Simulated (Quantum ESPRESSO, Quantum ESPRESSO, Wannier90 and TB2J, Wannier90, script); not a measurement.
# KTiS2: a test of exchange couplings that could not be completed

Aim: exchange couplings of KTiS2 from a Wannier model, and a test of them on the energies of other orders.

Main program and level: Quantum ESPRESSO, Wannier90 and TB2J; PBE, plane waves, collinear spins.

### Step 1. Starting point

It takes space group R3m (No. 160, trigonal). The conventional cell has a = 3.650 Å, b = 3.650 Å, c = 22.115 Å, α = 90.00°, β = 90.00°, γ = 120.00°. Nearest to K lie 6 S at 3.10 to 3.15 Å. Nearest to Ti lie 6 S at 2.51 to 2.52 Å. S has 3 Ti at 2.51 Å and 3 K at 3.10 Å nearest. S has 3 Ti at 2.52 Å and 3 K at 3.15 Å nearest. Farther neighbours and most contacts between anions are not listed.

The cell is taken from the Materials Project. The cell comes from a database of computed structures and need not be a phase that has been made.

### Step 2. Self-consistent run

Isotropic couplings come from the two spin channels of a collinear state, so this run has no spin–orbit coupling. It also sets the energy scale for the windows.

Starting order: parallel moments.

scf.in reads:

```
&control
  calculation = 'scf', prefix = 'w', outdir = './tmp', pseudo_dir = './pseudo'
/
&system
  ibrav = 0, nat = 4, ntyp = 3
  ecutwfc = 71
  occupations = 'smearing', smearing = 'fd', degauss = 0.003675
  nbnd = 25
  nspin = 2
  starting_magnetization(2) = 0.125
/
&electrons
  conv_thr = 1e-09, mixing_beta = 0.4, mixing_mode = 'plain', electron_maxstep = 100
/
CELL_PARAMETERS angstrom
 1.82503222 1.05368284 7.37177871
 -1.82503222 1.05368284 7.37177871
 0.00000000 -2.10736569 7.37177871
ATOMIC_SPECIES
 K 1.0 K.upf
 Ti 1.0 Ti.upf
 S 1.0 S.upf
ATOMIC_POSITIONS crystal
 K 0.81833100 0.81833100 0.81833100
 Ti 0.98680100 0.98680100 0.98680100
 S 0.38218800 0.38218800 0.38218800
 S 0.59067900 0.59067900 0.59067900
K_POINTS automatic
 7 7 7 0 0 0
```

Started as:

```bash
OMP_NUM_THREADS=1 mpirun -n 4 pw.x -nk 4 -in scf.in > scf.out
```

What it wrote:

```text
[excerpt: banner, timings and solver notes left out]
Program PWSCF v.7.5 starts
     bravais-lattice index     =            0
     lattice parameter (alat)  =      14.4887  a.u.
     unit-cell volume          =     573.9851 (a.u.)^3
     number of atoms/cell      =            4
     number of atomic types    =            3
     number of electrons       =        33.00
     number of Kohn-Sham states=           25
     kinetic-energy cutoff     =      71.0000  Ry
     charge density cutoff     =     284.0000  Ry
     scf convergence threshold =      1.0E-09
     mixing beta               =       0.4000
     number of iterations used =            8  plain     mixing
     Exchange-correlation= PBE
                           (   1   4   3   4   0   0   0)
     celldm(1)=  14.488681  celldm(2)=   0.000000  celldm(3)=   0.000000
     celldm(4)=   0.000000  celldm(5)=   0.000000  celldm(6)=   0.000000
     crystal axes: (cart. coord. in units of alat)
               a(1) = (   0.238035   0.137429   0.961485 )
               a(2) = (  -0.238035   0.137429   0.961485 )
               a(3) = (   0.000000  -0.274859   0.961485 )
     reciprocal axes: (cart. coord. in units 2 pi/alat)
               b(1) = (  2.100533  1.212743  0.346686 )
               b(2) = ( -2.100533  1.212743  0.346686 )
               b(3) = (  0.000000 -2.425486  0.346686 )
     PseudoPot. # 1 for K  read from file:
     ./pseudo/K.upf
     Pseudo is Norm-conserving + core correction, Zval =  9.0
     Generated using ONCVPSP code by D. R. Hamann
     PseudoPot. # 2 for Ti read from file:
     ./pseudo/Ti.upf
     Pseudo is Norm-conserving + core correction, Zval = 12.0
     Generated using ONCVPSP code by D. R. Hamann
     PseudoPot. # 3 for S  read from file:
     ./pseudo/S.upf
     Pseudo is Norm-conserving + core correction, Zval =  6.0
     Generated using ONCVPSP code by D. R. Hamann
     atomic species   valence    mass     pseudopotential
     K                 9.00     1.00000     K ( 1.00)
     Ti               12.00     1.00000     Ti( 1.00)
     S                 6.00     1.00000     S ( 1.00)
     Starting magnetic structure
     atomic species   magnetization
     K               0.000
     Ti              0.125
     S               0.000
[... cut ...]
          k =-0.3001 1.5592 0.1486 (  5807 PWs)   bands (ev):
   -48.9406 -25.3028 -25.2694 -24.9982 -22.7215  -6.6010  -6.2552  -6.2365
    -4.4880  -4.1669   3.4849   3.8075   4.7861   5.0101   5.4527   5.7822
     9.0822   9.6737  10.0301  10.7631  11.0924  11.9686  13.5245  13.7440
    14.3620
          k = 1.5004 0.8662-0.1981 (  5790 PWs)   bands (ev):
   -48.9419 -25.2910 -25.2600 -25.0016 -22.7394  -6.4970  -6.3483  -6.1674
    -4.6878  -4.2452   3.6963   3.9302   4.8512   5.1886   6.0172   6.0989
     8.7879   9.7867  10.0093  10.4947  11.0331  11.9389  13.2966  13.6295
    14.3428
          k =-0.0000-0.0000 0.4457 (  5771 PWs)   bands (ev):
   -48.9448 -25.2508 -25.2508 -25.0095 -22.7805  -6.6272  -6.0913  -6.0913
    -5.0617  -4.4489   3.5648   5.0486   5.0486   5.4536   7.0270   7.0270
     9.0839   9.0839   9.7004  10.9863  11.0391  11.0391  12.8318  13.9288
    14.3427
          k =-0.0000 2.0790 0.1486 (  5781 PWs)   bands (ev):
   -48.9439 -25.2632 -25.2536 -25.0071 -22.7679  -6.5435  -6.2249  -6.1149
    -4.9376  -4.3982   3.7259   4.3863   5.0996   5.9635   6.0744   6.6470
     9.0811   9.4361   9.9051  10.3803  10.9745  11.4737  13.3967  14.1300
    14.3931
     the Fermi energy is     8.5129 ev
!    total energy              =    -223.36420252 Ry
     estimated scf accuracy    <          1.5E-10 Ry
     smearing contrib. (-TS)   =      -0.00098732 Ry
     internal energy E=F+TS    =    -223.36321520 Ry
     The total energy is F=E-TS. E is the sum of the following terms:
     one-electron contribution =     -90.57201926 Ry
     hartree contribution      =      56.54305304 Ry
     xc contribution           =     -43.10724609 Ry
     ewald contribution        =    -146.22700289 Ry
     total magnetization       =     0.96 Bohr mag/cell
     absolute magnetization    =     1.09 Bohr mag/cell
     convergence has been achieved in  13 iterations
     XML data file, charge density, pseudopotentials, collected wavefunctions
     Called by init_run:
     Called by electrons:
     Called by c_bands:
     Called by *egterg:
     Called by h_psi:
                                        0.00s GPU  (    1391 calls)
     General routines
     Parallel routines
=------------------------------------------------------------------------------=
   JOB DONE.
=------------------------------------------------------------------------------=
=------------------------------------------------------------------------------=
   JOB DONE.
=------------------------------------------------------------------------------=
```

Run time: 2.8 min. Hardware: 4 MPI ranks of Intel Xeon Platinum 8488C (Sapphire Rapids), shared host; 11 min of CPU time.

Read from the output:

| Item | Value |
| --- | --- |
| Fermi energy | 8.513 eV |
| magnetization | 0.96 μB |
| absolute magnetization | 1.09 μB |

Spin moment in the sphere by atom:

```
atom  spin moment in the sphere (μB)
  K1                           0.006
 Ti2                           0.729
  S3                          -0.017
  S4                          -0.020
```

The run ends ferromagnetic, in the typed pattern.

### Step 3. States on the Wannier mesh

This interface needs every point of a uniform mesh, without symmetry, and many empty states for the outer window.

nscf.in reads:

```
&control
  calculation = 'nscf', prefix = 'w', outdir = './tmp', pseudo_dir = './pseudo', verbosity = 'low'
/
&system
  ibrav = 0, nat = 4, ntyp = 3
  ecutwfc = 71
  occupations = 'smearing', smearing = 'fd', degauss = 0.003675
  nbnd = 31
  nspin = 2
  starting_magnetization(2) = 0.125
  nosym = .true., noinv = .true.
/
&electrons
  conv_thr = 1e-09, mixing_beta = 0.4, mixing_mode = 'plain', electron_maxstep = 100, diago_full_acc = .true.
/
CELL_PARAMETERS angstrom
 1.82503222 1.05368284 7.37177871
 -1.82503222 1.05368284 7.37177871
 0.00000000 -2.10736569 7.37177871
ATOMIC_SPECIES
 K 1.0 K.upf
 Ti 1.0 Ti.upf
 S 1.0 S.upf
ATOMIC_POSITIONS crystal
 K 0.81833100 0.81833100 0.81833100
 Ti 0.98680100 0.98680100 0.98680100
 S 0.38218800 0.38218800 0.38218800
 S 0.59067900 0.59067900 0.59067900
K_POINTS crystal
125
 0.0000000000 0.0000000000 0.0000000000 0.00800000
 0.0000000000 0.0000000000 0.2000000000 0.00800000
 0.0000000000 0.0000000000 0.4000000000 0.00800000
 ... (the rest of the uniform mesh)
```

Started as:

```bash
OMP_NUM_THREADS=1 mpirun -n 4 pw.x -nk 4 -in nscf.in > nscf.out
```

What it wrote:

```text
[excerpt: banner, timings and solver notes left out]
[banner, memory and clock lines left out]
     bravais-lattice index     =            0
     lattice parameter (alat)  =      14.4887  a.u.
     unit-cell volume          =     573.9851 (a.u.)^3
     number of atoms/cell      =            4
     number of atomic types    =            3
     number of electrons       =        33.00
     number of Kohn-Sham states=           31
     kinetic-energy cutoff     =      71.0000  Ry
     charge density cutoff     =     284.0000  Ry
[...]
./tmp/w.save/charge-density
     Starting wfcs are   23 randomized atomic wfcs +    8 random wfcs
     Band Structure Calculation
     c_bands:  1 eigenvalues not converged
     c_bands:  1 eigenvalues not converged
     End of band structure calculation
     Number of k-points >= 100: set verbosity='high' to print the bands.
     the Fermi energy is     8.4868 ev
     (compare with:     8.5129 eV, computed in scf)
     XML data file, pseudopotentials, collected wavefunctions
                                        0.00s GPU  (    4392 calls)
                                        0.00s GPU  (    4392 calls)
```

It took 8.2 min on 4 MPI ranks.

### Step 4. The interface to Wannier90, spin up

Overlaps and projections are written for Wannier90; the same call with spin_component = 'down' serves the other channel.

pw2wan.in reads:

```
&inputpp
  outdir = './tmp', prefix = 'w', seedname = 'w_up'
  write_mmn = .true., write_amn = .true., spin_component = 'up'
/
```

Started as:

```bash
OMP_NUM_THREADS=1 mpirun -n 4 pw2wannier90.x -in pw2wan.in > pw2wannier90_up.out
```

What it wrote:

```text
[excerpt: banner, timings and solver notes left out]
[banner, memory and clock lines left out]
     Reading nscf_save data
     ./tmp/w.save/
     IMPORTANT: XC functional enforced from input :
     Exchange-correlation= PBE
                           (   1   4   3   4   0   0   0)
     Any further DFT definition will be discarded
     Please, verify this is what you really want
     Reading collected, re-writing distributed wavefunctions
      Spin CASE ( up )
  Wannier mode is: standalone
  -----------------
  *** Reading nnkp
  -----------------
[...]
[... cut ...]
   -0.000000   -0.000000    1.703789  1  2  1    1.000000
   -0.000000   -0.000000    1.703789  1  3  1    1.000000
  Reading data about k-point neighbours
  All neighbours are found
  Opening pp-files
  *** Compute  A projections
  Number of local k points =      250
  AMN calculated
  ---------------
  *** Compute  M
  ---------------
  Number of local k points =      250
  MMN calculated
  *** Orbital terms are not computed
  *** SHC terms are not computed
  ----------------
  *** Write bands
  ----------------
  *** Plot info is not printed
  *** Parity info is not printed
  ------------
  *** Stop pp
  ------------
     Internal routines:
     Internal routines:
```

The job ended after 28 s (4 MPI ranks).

### Step 5. Wannier90, spin up

Wannier90 first disentangles the subspace, then fixes the gauge.

w_up.win reads:

```
num_wann = 14
num_bands = 23
exclude_bands = 1-8
dis_win_max = 16.5
dis_froz_max = 11.51
dis_num_iter = 200
dis_conv_tol = 1e-7
dis_mix_ratio = 0.8
num_iter = 100
conv_tol = 1e-6
conv_window = 4
num_print_cycles = 50
guiding_centres = true
write_hr = true
write_xyz = true
begin projections
f=0.986801,0.986801,0.986801:s;d
f=0.382188,0.382188,0.382188:s;p
f=0.590679,0.590679,0.590679:s;p
end projections
begin unit_cell_cart
ang
 1.82503222 1.05368284 7.37177871
 -1.82503222 1.05368284 7.37177871
 0.00000000 -2.10736569 7.37177871
end unit_cell_cart
begin atoms_frac
K 0.81833100 0.81833100 0.81833100
Ti 0.98680100 0.98680100 0.98680100
S 0.38218800 0.38218800 0.38218800
S 0.59067900 0.59067900 0.59067900
end atoms_frac
mp_grid = 5 5 5
begin kpoints
 0.0000000000 0.0000000000 0.0000000000
 0.0000000000 0.0000000000 0.2000000000
 0.0000000000 0.0000000000 0.4000000000
 ... (the rest of the uniform mesh)
end kpoints
```

Started as:

```bash
OMP_NUM_THREADS=1 mpirun -n 4 wannier90.x w_up > wannier90_up.out
```

What it wrote:

```text
[excerpt: banners, tables of k-points and intermediate centres left out]
                                    SYSTEM
                                    ------
                              Lattice Vectors (Ang)
                    a_1     1.825032   1.053683   7.371779
                    a_2    -1.825032   1.053683   7.371779
                    a_3     0.000000  -2.107366   7.371779
                   Unit Cell Volume:      85.05581  (Ang^3)
                        Reciprocal-Space Vectors (Ang^-1)
                    b_1     1.721390   0.993845   0.284110
[...]
 All done: wannier90 exiting
```

This step gave:

| Quantity | Value |
| --- | --- |
| gauge-invariant spread | 20.19 Å² |
| diagonal spread | 10.08 Å² |
| off-diagonal spread | 11.91 Å² |
| total spread | 42.18 Å² |

Interpolated by postw90 (geninterp) along a path through the zone, the model misses the run's bands near the Fermi energy by 68 meV r.m.s. (840 meV at most).

(Part 1 of 2 ends here.)

[Logs and program files are shortened in this print: banners, set-up blocks, solver, clock and traceback lines can be left out without a mark of their own.]

[Logs are printed without paths, hosts, clocks, repeated set-up lines and the standing remarks that a program may print on its own settings, such as how far it seeks lower states.]

[Hosts, paths, dates, database ids (printed as entryN), source tags and the programs' standing remarks are cut or masked in the printed files.]

[Where a cell is said to come from a database of computed structures, the database is the Materials Project.]

[Lattice constants of own cells that a recipe calls measured were typed without a cited source.]
